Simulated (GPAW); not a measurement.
# Cost against accuracy in the optics of AlFe

How far do the settings move the optical read-outs of AlFe?

Program: GPAW 26.7.0. Level of theory: DFT, PBE, plane-wave PAW (GPAW data sets), scalar-relativistic, RPA, optical limit. Results are calculated unless marked as measured.

## Step 1: The structure

It takes space group Pm-3m (No. 221, cubic). The conventional cell has a = 2.910 Å, b = 2.910 Å, c = 2.910 Å, α = 90.00°, β = 90.00°, γ = 90.00°. Nearest to Fe lie 8 Al at 2.52 Å. Al has 8 Fe at 2.52 Å nearest. Farther neighbours are not listed.

As a file:

```cif
data_structure
_symmetry_space_group_name_H-M 'P 1'
_symmetry_Int_Tables_number 1
_cell_length_a 2.9100
_cell_length_b 2.9100
_cell_length_c 2.9100
_cell_angle_alpha 90.000
_cell_angle_beta 90.000
_cell_angle_gamma 90.000
_cell_volume 24.64
loop_
_atom_site_label
_atom_site_type_symbol
_atom_site_fract_x
_atom_site_fract_y
_atom_site_fract_z
_atom_site_occupancy
Fe1 Fe 0.50000 0.50000 0.50000 1
Al2 Al 0.00000 0.00000 0.00000 1
```

## Step 2: Ground state

First the ground state: is it a metal or has it a gap?

This step: DFT, PBE, plane-wave PAW (GPAW data sets), scalar-relativistic, ground state (GPAW 26.7.0).

The input, gs.py:

```python
from ase import Atoms
from ase.dft.bandgap import bandgap
from gpaw import GPAW, PW, FermiDirac

atoms = Atoms(['Fe', 'Al'],
              cell=[[2.91000000, 0.00000000, 0.00000000],
                    [0.00000000, 2.91000000, 0.00000000],
                    [0.00000000, 0.00000000, 2.91000000]],
              scaled_positions=[[0.50000000, 0.50000000, 0.50000000],
                                [0.00000000, 0.00000000, 0.00000000]],
              pbc=[True, True, True])
atoms.set_initial_magnetic_moments([3.0, 0.0])
atoms.calc = GPAW(mode=PW(450), xc='PBE', kpts={'size': (8, 8, 8), 'gamma': True},
                  occupations=FermiDirac(0.05), maxiter=150, txt='gs.txt')
print('energy (eV)', atoms.get_potential_energy())
print('Fermi level (eV)', atoms.calc.get_fermi_level())
print('valence electrons', atoms.calc.get_number_of_electrons())
print('gap (eV)', bandgap(atoms.calc, output=None)[0])
print('direct gap (eV)', bandgap(atoms.calc, direct=True, output=None)[0])
print('moments', atoms.get_magnetic_moments().round(3).tolist())
atoms.calc.write('gs.gpw')
```

Launch:

```bash
OMP_NUM_THREADS=1 python gs.py
```

Numbers of over 12 decimals in the logs are rounded to 6 here.

Log:

```text
__  _  _
 | _ |_)|_||  |
 |__||  | ||/\| - 26.7.0

Versions:
  Python: 3.12.14
  ASE:    3.29.0
  Numpy:  2.5.5
  Scipy:  1.18.1
  Libxc:  7.0.0

Input parameters:
  mode=PW(ecut=450.000000),
  kpts=MonkhorstPack(size=(8, 8, 8), gamma=True),
  maxiter=150,
  occupations=Occupations(name='fermi-dirac', width=0.05, fixmagmom=False),
  xc=XC(name='PBE')

Diagonalizing LCAO Hamiltonian
Converting LCAO to pw mode
[...]
|          2 |         7.075 |     1.000 |         6.639 |     1.000 |
[...]
|         11 |        24.026 |     0.000 |        23.903 |     0.000 |
|         12 |        30.446 |     0.000 |        30.405 |     0.000 |

No gap
No difference between direct/indirect transitions

--- standard output ---
energy (eV) -13.327861
Fermi level (eV) 9.117373
valence electrons 11.0
gap (eV) 0.0
direct gap (eV) 0.0
moments [-0.779, 0.03]
[key lines of the parts left out:]
Converged in 18 steps
Free energy:     -13.337816
dipole moment: (-4.969919, -4.969919, -4.969919)  # |e|*Ang
```

Run time: 14 s. Hardware: 1 thread of Arm Neoverse V2, shared host; peak memory 0.13 GiB.

Numbers from this step:

| Item | Value |
| --- | --- |
| energy | -13.33 eV |
| Fermi energy | 9.117 eV |
| electrons | 11 |
| site moments | -0.779, 0.03 μB |

There are states at the Fermi level within the smearing, so the occupations stay smeared and the carriers get a Drude term.

## Step 3: Bands for the response

The response needs many more empty bands than the density does.

This step: DFT, PBE, plane-wave PAW (GPAW data sets), scalar-relativistic, bands at fixed density (GPAW 26.7.0).

The input, nscf.py:

```python
from ase.dft.bandgap import bandgap
from gpaw import GPAW, FermiDirac

calc = GPAW('gs.gpw').fixed_density(kpts={'size': (14, 14, 14), 'gamma': True}, nbands=27, convergence={'bands': 21},
                                    occupations=FermiDirac(0.05), txt='nscf.txt')
print('gap (eV)', bandgap(calc, output=None)[0])
print('direct gap (eV)', bandgap(calc, direct=True, output=None)[0])
print('top band over the Fermi level (eV)', min(calc.get_eigenvalues(kpt=k)[20] for k in range(len(calc.get_ibz_k_points()))) - calc.get_fermi_level())
calc.write('full.gpw', mode='all')
```

Launch:

```bash
OMP_NUM_THREADS=1 python nscf.py
```

Log:

```text
Diagonalizing LCAO Hamiltonian
Converting LCAO to pw mode
convergence criteria:
- Maximum integral of absolute [eigenst]ate change: 4e-08 eV^2 / valence electron
maximum number of iterations: 150

SCF iterations
|iter     |      energy | eigst |  dens |  magmom |
|iter:   1||             | +2.66 |       |  -0.7522|
|iter:   2||             | +0.99 |       |  -0.7522|
|iter:   3||             | +0.17 |       |  -0.7522|
[...]
|iter:   9||             | -7.00 |       |  -0.7522|
|iter:  10||             | -7.34 |       |  -0.7522|
|iter:  11||             | -7.75c|       |  -0.7522|
SCF steps: 11
  __  _  _
 | _ |_)|_||  |
 |__||  | ||/\| - 26.7.0

Versions:
  Python: 3.12.14
  ASE:    3.29.0
  Numpy:  2.5.5
  Scipy:  1.18.1
  Libxc:  7.0.0

Input parameters:
  mode=PW(ecut=450.000000),
  convergence={'bands': 21},
  gpts=array([15, 15, 15]),
  kpts=MonkhorstPack(size=(14, 14, 14), gamma=True),
  maxiter=150,
  nbands=27,
  occupations=Occupations(name='fermi-dirac', width=0.05, fixmagmom=False),
  parallel={},
  xc=XC(name='PBE')

--- standard output ---
gap (eV) 0.0
direct gap (eV) 0.0
top band over the Fermi level (eV) 25.809604
```

The job ended after 47 s (1 thread; peak memory 0.21 GiB).

## Step 4: Dielectric function, RPA

Local fields let the induced charge screen the field inside the cell, which as a rule lowers ε, most along directions where the density is uneven.

This step: DFT, PBE, plane-wave PAW (GPAW data sets), scalar-relativistic, RPA, optical limit (GPAW 26.7.0).

The input, df.py:

```python
from gpaw.response.df import DielectricFunction

df = DielectricFunction('full.gpw', frequencies={'type': 'nonlinear', 'domega0': 0.03, 'omega2': 8},
                        ecut=50,
                        eta=0.1,
                        nbands=21,
                        rate=0.1,
                        txt='df.txt')
for direction in ['x']:
    df.get_dielectric_function(xc='RPA', direction=direction, filename=f'df_{direction}.csv')
```

Launch:

```bash
OMP_NUM_THREADS=1 python df.py
```

Log:

```text
Using integrator: PointIntegrator
NonLinearFrequencyDescriptor(from 0.000 to 42.305 eV, 443 points)
Nonperiodic BCs:  [False False False]
Using integrator: PointIntegrator
NonLinearFrequencyDescriptor(from 0.000 to 42.305 eV, 443 points)
Nonperiodic BCs:  [False False False]
Using integrator: PointIntegrator

Calculating chi0 body with:
    Ground state adapter containing:
    Number of spins: 2
    Number of kpoints: 2744
    Number of irreducible kpoints: 120
    Number of completely occupied states: 3
    Number of partially occupied states: 7

[...]
Integral kind: spectral function wings

Calculating drude chi0 with:
    Number of frequency points:443
    Plasma frequency decay rate: 0.1 eV

    Ground state adapter containing:
    Number of spins: 2
    Number of kpoints: 2744
    Number of irreducible kpoints: 120
    Number of completely occupied states: 3
    Number of partially occupied states: 7

Symmetries of q_c:
    Direct symmetries (Uq -> q): 48
    Indirect symmetries (TUq -> q): 0
In total 48 allowed symmetries.

120 groups of equivalent kpoints. 95.626822% reduction.

Integral kind: intraband
Plasma frequency:
[[5.29-0.j 0.  +0.j 0.  +0.j]
 [0.  +0.j 5.29-0.j 0.  +0.j]
 [0.  +0.j 0.  +0.j 5.29-0.j]]
```

Run time: 7.8 s. Hardware: 1 thread; peak memory 0.23 GiB.

Read-outs, printed or worked out from the files:

| Property | Result |
| --- | --- |
| centre of weight of the strongest loss peak in the window | 17.87 eV |

The Im ε, E ∥ x has structure finer than the step of the table below, so its rows give means over 1 eV, whole bins alone (the curve runs from 0.305 to 25.0 eV). Peaks (eV: height): 1.6: 18.9, 4.8: 12.8, 6.1: 12.4.

Sum at mesh points, not converged in k. The Im ε, E ∥ x by photon energy; means over each step:

photon energy (eV), Im ε, E ∥ x and a bar:
```
        1         23 ##############################
        2         13 ##################
        3          7 ##########
        4          5 ######
        5         10 ##############
        6         10 #############
        7          8 ###########
        8          6 ########
        9          4 #####
       10          2 ###
       11          2 ##
       12          1 #
       13          1 #
       14          1 #
       15          1 
       16          0 
       17          0 
       18          0 
       19          0 
       20          0 
       21          0 
       22          0 
       23          0 
       24          0
```

## Step 5: Local-field cutoff, 15 eV

The size of the dielectric matrix is changed.

Edit df.py of step 4 so:

```diff
@@ -3,3 +3,3 @@
 df = DielectricFunction('full.gpw', frequencies={'type': 'nonlinear', 'domega0': 0.03, 'omega2': 8},
-                        ecut=50,
+                        ecut=15,
                         eta=0.1,
```

Launch:

```bash
OMP_NUM_THREADS=1 python df.py
```

Log:

```text
Using integrator: PointIntegrator
NonLinearFrequencyDescriptor(from 0.000 to 42.305 eV, 443 points)
Nonperiodic BCs:  [False False False]
Using integrator: PointIntegrator
NonLinearFrequencyDescriptor(from 0.000 to 42.305 eV, 443 points)
Nonperiodic BCs:  [False False False]
Using integrator: PointIntegrator

Calculating chi0 body with:
    Ground state adapter containing:
    Number of spins: 2
    Number of kpoints: 2744
    Number of irreducible kpoints: 120
    Number of completely occupied states: 3
    Number of partially occupied states: 7

[...]
Integral kind: spectral function wings

Calculating drude chi0 with:
    Number of frequency points:443
    Plasma frequency decay rate: 0.1 eV

    Ground state adapter containing:
    Number of spins: 2
    Number of kpoints: 2744
    Number of irreducible kpoints: 120
    Number of completely occupied states: 3
    Number of partially occupied states: 7

Symmetries of q_c:
    Direct symmetries (Uq -> q): 48
    Indirect symmetries (TUq -> q): 0
In total 48 allowed symmetries.

120 groups of equivalent kpoints. 95.626822% reduction.

Integral kind: intraband
Plasma frequency:
[[5.29-0.j 0.  +0.j 0.  +0.j]
 [0.  +0.j 5.29-0.j 0.  +0.j]
 [0.  +0.j 0.  +0.j 5.29-0.j]]
```

The job ended after 7.5 s (1 thread; peak memory 0.22 GiB).

This step gave:

| Quantity | Value |
| --- | --- |
| centre of weight of the strongest loss peak in the window | 17.98 eV |

The local-field cutoff is low, so local fields may not be converged.

The Im ε has structure finer than the step of the table below, so its rows give means over 1 eV, whole bins alone (the curve runs from 0.305 to 25.0 eV). Peaks (eV: height): base run 1.6: 18.9, 4.8: 12.8, 6.1: 12.4; local-field cutoff, 15 eV 1.6: 19.1, 4.8: 13.1, 6.1: 12.7.

The runs together. The Im ε by photon energy; means over each step:

| photon energy (eV) | base run | local-field cutoff, 15 eV |
| --- | --- | --- |
| 1 | 22.6 | 22.7 |
| 2 | 13.4 | 13.5 |
| 3 | 7.36 | 7.43 |
| 4 | 4.66 | 4.74 |
| 5 | 10.5 | 10.6 |
| 6 | 9.99 | 10.1 |
| 7 | 8.35 | 8.62 |
| 8 | 6.05 | 6.16 |
| 9 | 3.70 | 3.70 |
| 10 | 2.37 | 2.38 |
| 11 | 1.74 | 1.76 |
| 12 | 1.19 | 1.20 |
| 13 | 0.864 | 0.862 |
| 14 | 0.717 | 0.730 |
| 15 | 0.611 | 0.612 |
| 16 | 0.473 | 0.485 |
| 17 | 0.414 | 0.432 |
| 18 | 0.403 | 0.393 |
| 19 | 0.363 | 0.324 |
| 20 | 0.341 | 0.291 |
| 21 | 0.322 | 0.264 |
| 22 | 0.276 | 0.207 |
| 23 | 0.269 | 0.191 |
| 24 | 0.249 | 0.165 |

The centre of weight of the strongest loss peak goes from 17.9 to 18.0 eV, at about the same cost with the bands' step included (this step alone took 7.5 s, against 7.8 s).

## Step 6: One more variant

In this try the input is made faulty on purpose, to show what that does.

Edit df.py of step 5 so:

```diff
@@ -3,4 +3,4 @@
 df = DielectricFunction('full.gpw', frequencies={'type': 'nonlinear', 'domega0': 0.03, 'omega2': 8},
-                        ecut=15,
-                        eta=0.1,
+                        ecut=50,
+                        eta=0.005,
                         nbands=21,
```

Launch:

```bash
OMP_NUM_THREADS=1 python df.py
```

Log:

```text
Using integrator: PointIntegrator
NonLinearFrequencyDescriptor(from 0.000 to 42.305 eV, 443 points)
Nonperiodic BCs:  [False False False]
Using integrator: PointIntegrator
NonLinearFrequencyDescriptor(from 0.000 to 42.305 eV, 443 points)
Nonperiodic BCs:  [False False False]
Using integrator: PointIntegrator

Calculating chi0 body with:
    Ground state adapter containing:
    Number of spins: 2
    Number of kpoints: 2744
    Number of irreducible kpoints: 120
    Number of completely occupied states: 3
    Number of partially occupied states: 7

    Linear response parametrization:
    q_c: [0.0, 0.0, 0.0]
    Number of frequency points: 443
    Planewave cutoff: 50.0
    Number of bands: 21
    Number of planewaves: 19
    Broadening (eta): 0.005

Integrating chi0 body.

Symmetries of q_c:
    Direct symmetries (Uq -> q): 48
    Indirect symmetries (TUq -> q): 0
In total 48 allowed symmetries.

120 groups of equivalent kpoints. 95.626822% reduction.

Integral kind: spectral function

Calculating chi0 optical extensions with:
    Ground state adapter containing:
    Number of spins: 2
    Number of kpoints: 2744
    Number of irreducible kpoints: 120
    Number of completely occupied states: 3
    Number of partially occupied states: 7

    Linear response parametrization:
    Number of frequency points: 443
    Planewave cutoff: 50.0
    Number of bands: 21
    Number of planewaves: 19
    Broadening (eta): 0.005
Integrating chi0 head and wings.

Symmetries of q_c:
    Direct symmetries (Uq -> q): 48
    Indirect symmetries (TUq -> q): 0
In total 48 allowed symmetries.

120 groups of equivalent kpoints. 95.626822% reduction.

Integral kind: spectral function wings

Calculating drude chi0 with:
    Number of frequency points:443
    Plasma frequency decay rate: 0.1 eV

    Ground state adapter containing:
    Number of spins: 2
    Number of kpoints: 2744
    Number of irreducible kpoints: 120
    Number of completely occupied states: 3
    Number of partially occupied states: 7

Symmetries of q_c:
    Direct symmetries (Uq -> q): 48
    Indirect symmetries (TUq -> q): 0
In total 48 allowed symmetries.

120 groups of equivalent kpoints. 95.626822% reduction.

Integral kind: intraband
Plasma frequency:
[[5.29-0.j 0.  +0.j 0.  +0.j]
 [0.  +0.j 5.29-0.j 0.  +0.j]
 [0.  +0.j 0.  +0.j 5.29-0.j]]
```

It took 7.9 s on 1 thread; peak memory 0.23 GiB.

The run finished. A setting was moved off its sound value on purpose, so it serves as a test and not as the result.

The fault put into the input: a broadening far under the mesh's level spacing.

The base run's input doesn't have this fault.

The centre of weight of the strongest loss peak goes from 17.9 to 17.8 eV, at about the same cost with the bands' step included (this step alone took 7.9 s, against 7.8 s). The lines are 0.005 eV wide here and 0.1 eV there, which moves peaks by itself.

The Im ε has structure finer than the step of the table below, so its rows give means over 1 eV, whole bins alone (the curve runs from 0.305 to 25.0 eV). Peaks (eV: height): sound run 1.6: 18.9, 4.8: 12.8, 6.1: 12.4; this run 0.7: 40.9, 0.8: 31.1, 0.9: 24.1, 1.0: 27.0, 1.3: 19.8, 1.5: 25.2, 1.7: 26.9.

The runs together. Table of Im ε by photon energy; means over each step:

| photon energy (eV) | sound run | this run |
| --- | --- | --- |
| 1 | 22.6 | 21.6 |
| 2 | 13.4 | 14.4 |
| 3 | 7.36 | 7.29 |
| 4 | 4.66 | 4.05 |
| 5 | 10.5 | 11.3 |
| 6 | 9.99 | 10.2 |
| 7 | 8.35 | 8.45 |
| 8 | 6.05 | 6.16 |
| 9 | 3.70 | 3.63 |
| 10 | 2.37 | 2.26 |
| 11 | 1.74 | 1.72 |
| 12 | 1.19 | 1.15 |
| 13 | 0.864 | 0.827 |
| 14 | 0.717 | 0.687 |
| 15 | 0.611 | 0.597 |
| 16 | 0.473 | 0.450 |
| 17 | 0.414 | 0.395 |
| 18 | 0.403 | 0.392 |
| 19 | 0.363 | 0.354 |
| 20 | 0.341 | 0.335 |
| 21 | 0.322 | 0.316 |
| 22 | 0.276 | 0.265 |
| 23 | 0.269 | 0.264 |
| 24 | 0.249 | 0.240 |

## Step 7: Tetrahedron sum

Another way to do the sum over the zone.

Edit df.py of step 6 so:

```diff
@@ -4,4 +4,5 @@
                         ecut=50,
-                        eta=0.005,
+                        eta=0.1,
                         nbands=21,
+                        integrationmode='tetrahedron integration',
                         rate=0.1,
```

Launch:

```bash
OMP_NUM_THREADS=1 python df.py
```

Log:

```text
Using integrator: TetrahedronIntegrator
NonLinearFrequencyDescriptor(from 0.000 to 42.305 eV, 443 points)
Nonperiodic BCs:  [False False False]
Using integrator: TetrahedronIntegrator
NonLinearFrequencyDescriptor(from 0.000 to 42.305 eV, 443 points)
Nonperiodic BCs:  [False False False]
Using integrator: TetrahedronIntegrator

Calculating chi0 body with:
    Ground state adapter containing:
    Number of spins: 2
    Number of kpoints: 2744
    Number of irreducible kpoints: 120
    Number of completely occupied states: 3
    Number of partially occupied states: 7

[...]
In total 48 allowed symmetries.

120 groups of equivalent kpoints. 95.626822% reduction.

Calculating drude chi0 with:
    Number of frequency points:443
    Plasma frequency decay rate: 0.1 eV

    Ground state adapter containing:
    Number of spins: 2
    Number of kpoints: 2744
    Number of irreducible kpoints: 120
    Number of completely occupied states: 3
    Number of partially occupied states: 7

Symmetries of q_c:
    Direct symmetries (Uq -> q): 48
    Indirect symmetries (TUq -> q): 0
In total 48 allowed symmetries.

120 groups of equivalent kpoints. 95.626822% reduction.

Plasma frequency:
[[4.94+0.j 0.  +0.j 0.  +0.j]
 [0.  +0.j 4.94+0.j 0.  +0.j]
 [0.  +0.j 0.  +0.j 4.94+0.j]]
```

Run time: 13 s. Hardware: 1 thread; peak memory 0.24 GiB.

Numbers from this step:

```
centre of weight of the strongest loss peak in the window : 18.77 eV
```

The tetrahedron sum gives smoother curves; where it departs from the point sum, at least one of the two isn't converged on this mesh.

The Im ε has structure finer than the step of the table below, so its rows give means over 1 eV, whole bins alone (the curve runs from 0.305 to 25.0 eV). Peaks (eV: height): base run 1.6: 18.9, 4.8: 12.8, 6.1: 12.4; tetrahedron sum 5.0: 12.8, 6.3: 11.8.

The runs together. Im ε against photon energy; means over each step:

| photon energy (eV) | base run | tetrahedron sum |
| --- | --- | --- |
| 1 | 22.6 | 70.4 |
| 2 | 13.4 | 15.1 |
| 3 | 7.36 | 7.76 |
| 4 | 4.66 | 4.73 |
| 5 | 10.5 | 10.2 |
| 6 | 9.99 | 9.66 |
| 7 | 8.35 | 8.61 |
| 8 | 6.05 | 6.43 |
| 9 | 3.70 | 3.82 |
| 10 | 2.37 | 2.39 |
| 11 | 1.74 | 1.85 |
| 12 | 1.19 | 1.20 |
| 13 | 0.864 | 0.886 |
| 14 | 0.717 | 0.732 |
| 15 | 0.611 | 0.593 |
| 16 | 0.473 | 0.476 |
| 17 | 0.414 | 0.434 |
| 18 | 0.403 | 0.410 |
| 19 | 0.363 | 0.357 |
| 20 | 0.341 | 0.342 |
| 21 | 0.322 | 0.323 |
| 22 | 0.276 | 0.287 |
| 23 | 0.269 | 0.262 |
| 24 | 0.249 | 0.256 |

The centre of weight of the strongest loss peak goes from 17.9 to 18.8 eV, at about the same cost with the bands' step included (this step alone took 13 s, against 7.8 s).

## Step 8: Cost and result

Missteps, static runs and runs along another axis are left out of this table.

Times include the step that made the bands; memory is that of the last step alone.

Times are for 1 thread of Arm Neoverse V2, shared host. The series side by side:

| no. | run | centre of weight of the strongest loss peak in the window (eV) | time | memory (GiB) |
| --- | --- | --- | --- | --- |
| 1 | dielectric function, RPA | 17.87 | 55 s | 0.23 |
| 2 | local-field cutoff, 15 eV | 17.98 | 55 s | 0.22 |
| 3 | tetrahedron sum | 18.77 | 60 s | 0.24 |

## Step 9: Summary of results

| Item | Value |
| --- | --- |
| centre of weight of the strongest loss peak in the window, first axis | 17.9 eV |

**Reading.** The centre of weight of the loss peak, missteps apart, moves most in “tetrahedron sum” (+5 %). It changes by under 1 % in “local-field cutoff, 15 eV”. The carriers' damping of 0.1 eV is typed, not computed; it shapes the response at the lowest energies. The magnetic state comes from one start and need not be the lowest. In this version of GPAW the matrix elements of the optical limit are incomplete, which can lower ε − 1 by up to a tenth where first-row anions or d states rule, and shift it by more in d metals. GPAW's carrier term has the form −ωp²/(ω + i·rate)², which damps like twice the rate and fails at low energy, so the curves leave the lowest energies out. In the base run the sum runs over mesh points 0.15 Å⁻¹ apart with no interpolation, so peaks are partly noise of the mesh, and the Drude plasma energy, a sum over the Fermi surface, isn't converged.

[Machine, clock and banner lines and Python warnings are left out of the logs.]

[Logs are printed without paths, hosts, clocks, repeated set-up lines and the standing remarks that a program may print on its own settings, such as how far it seeks lower states.]

[Hosts, paths, dates, database ids (printed as entryN), source tags and the programs' standing remarks are cut or masked in the printed files.]
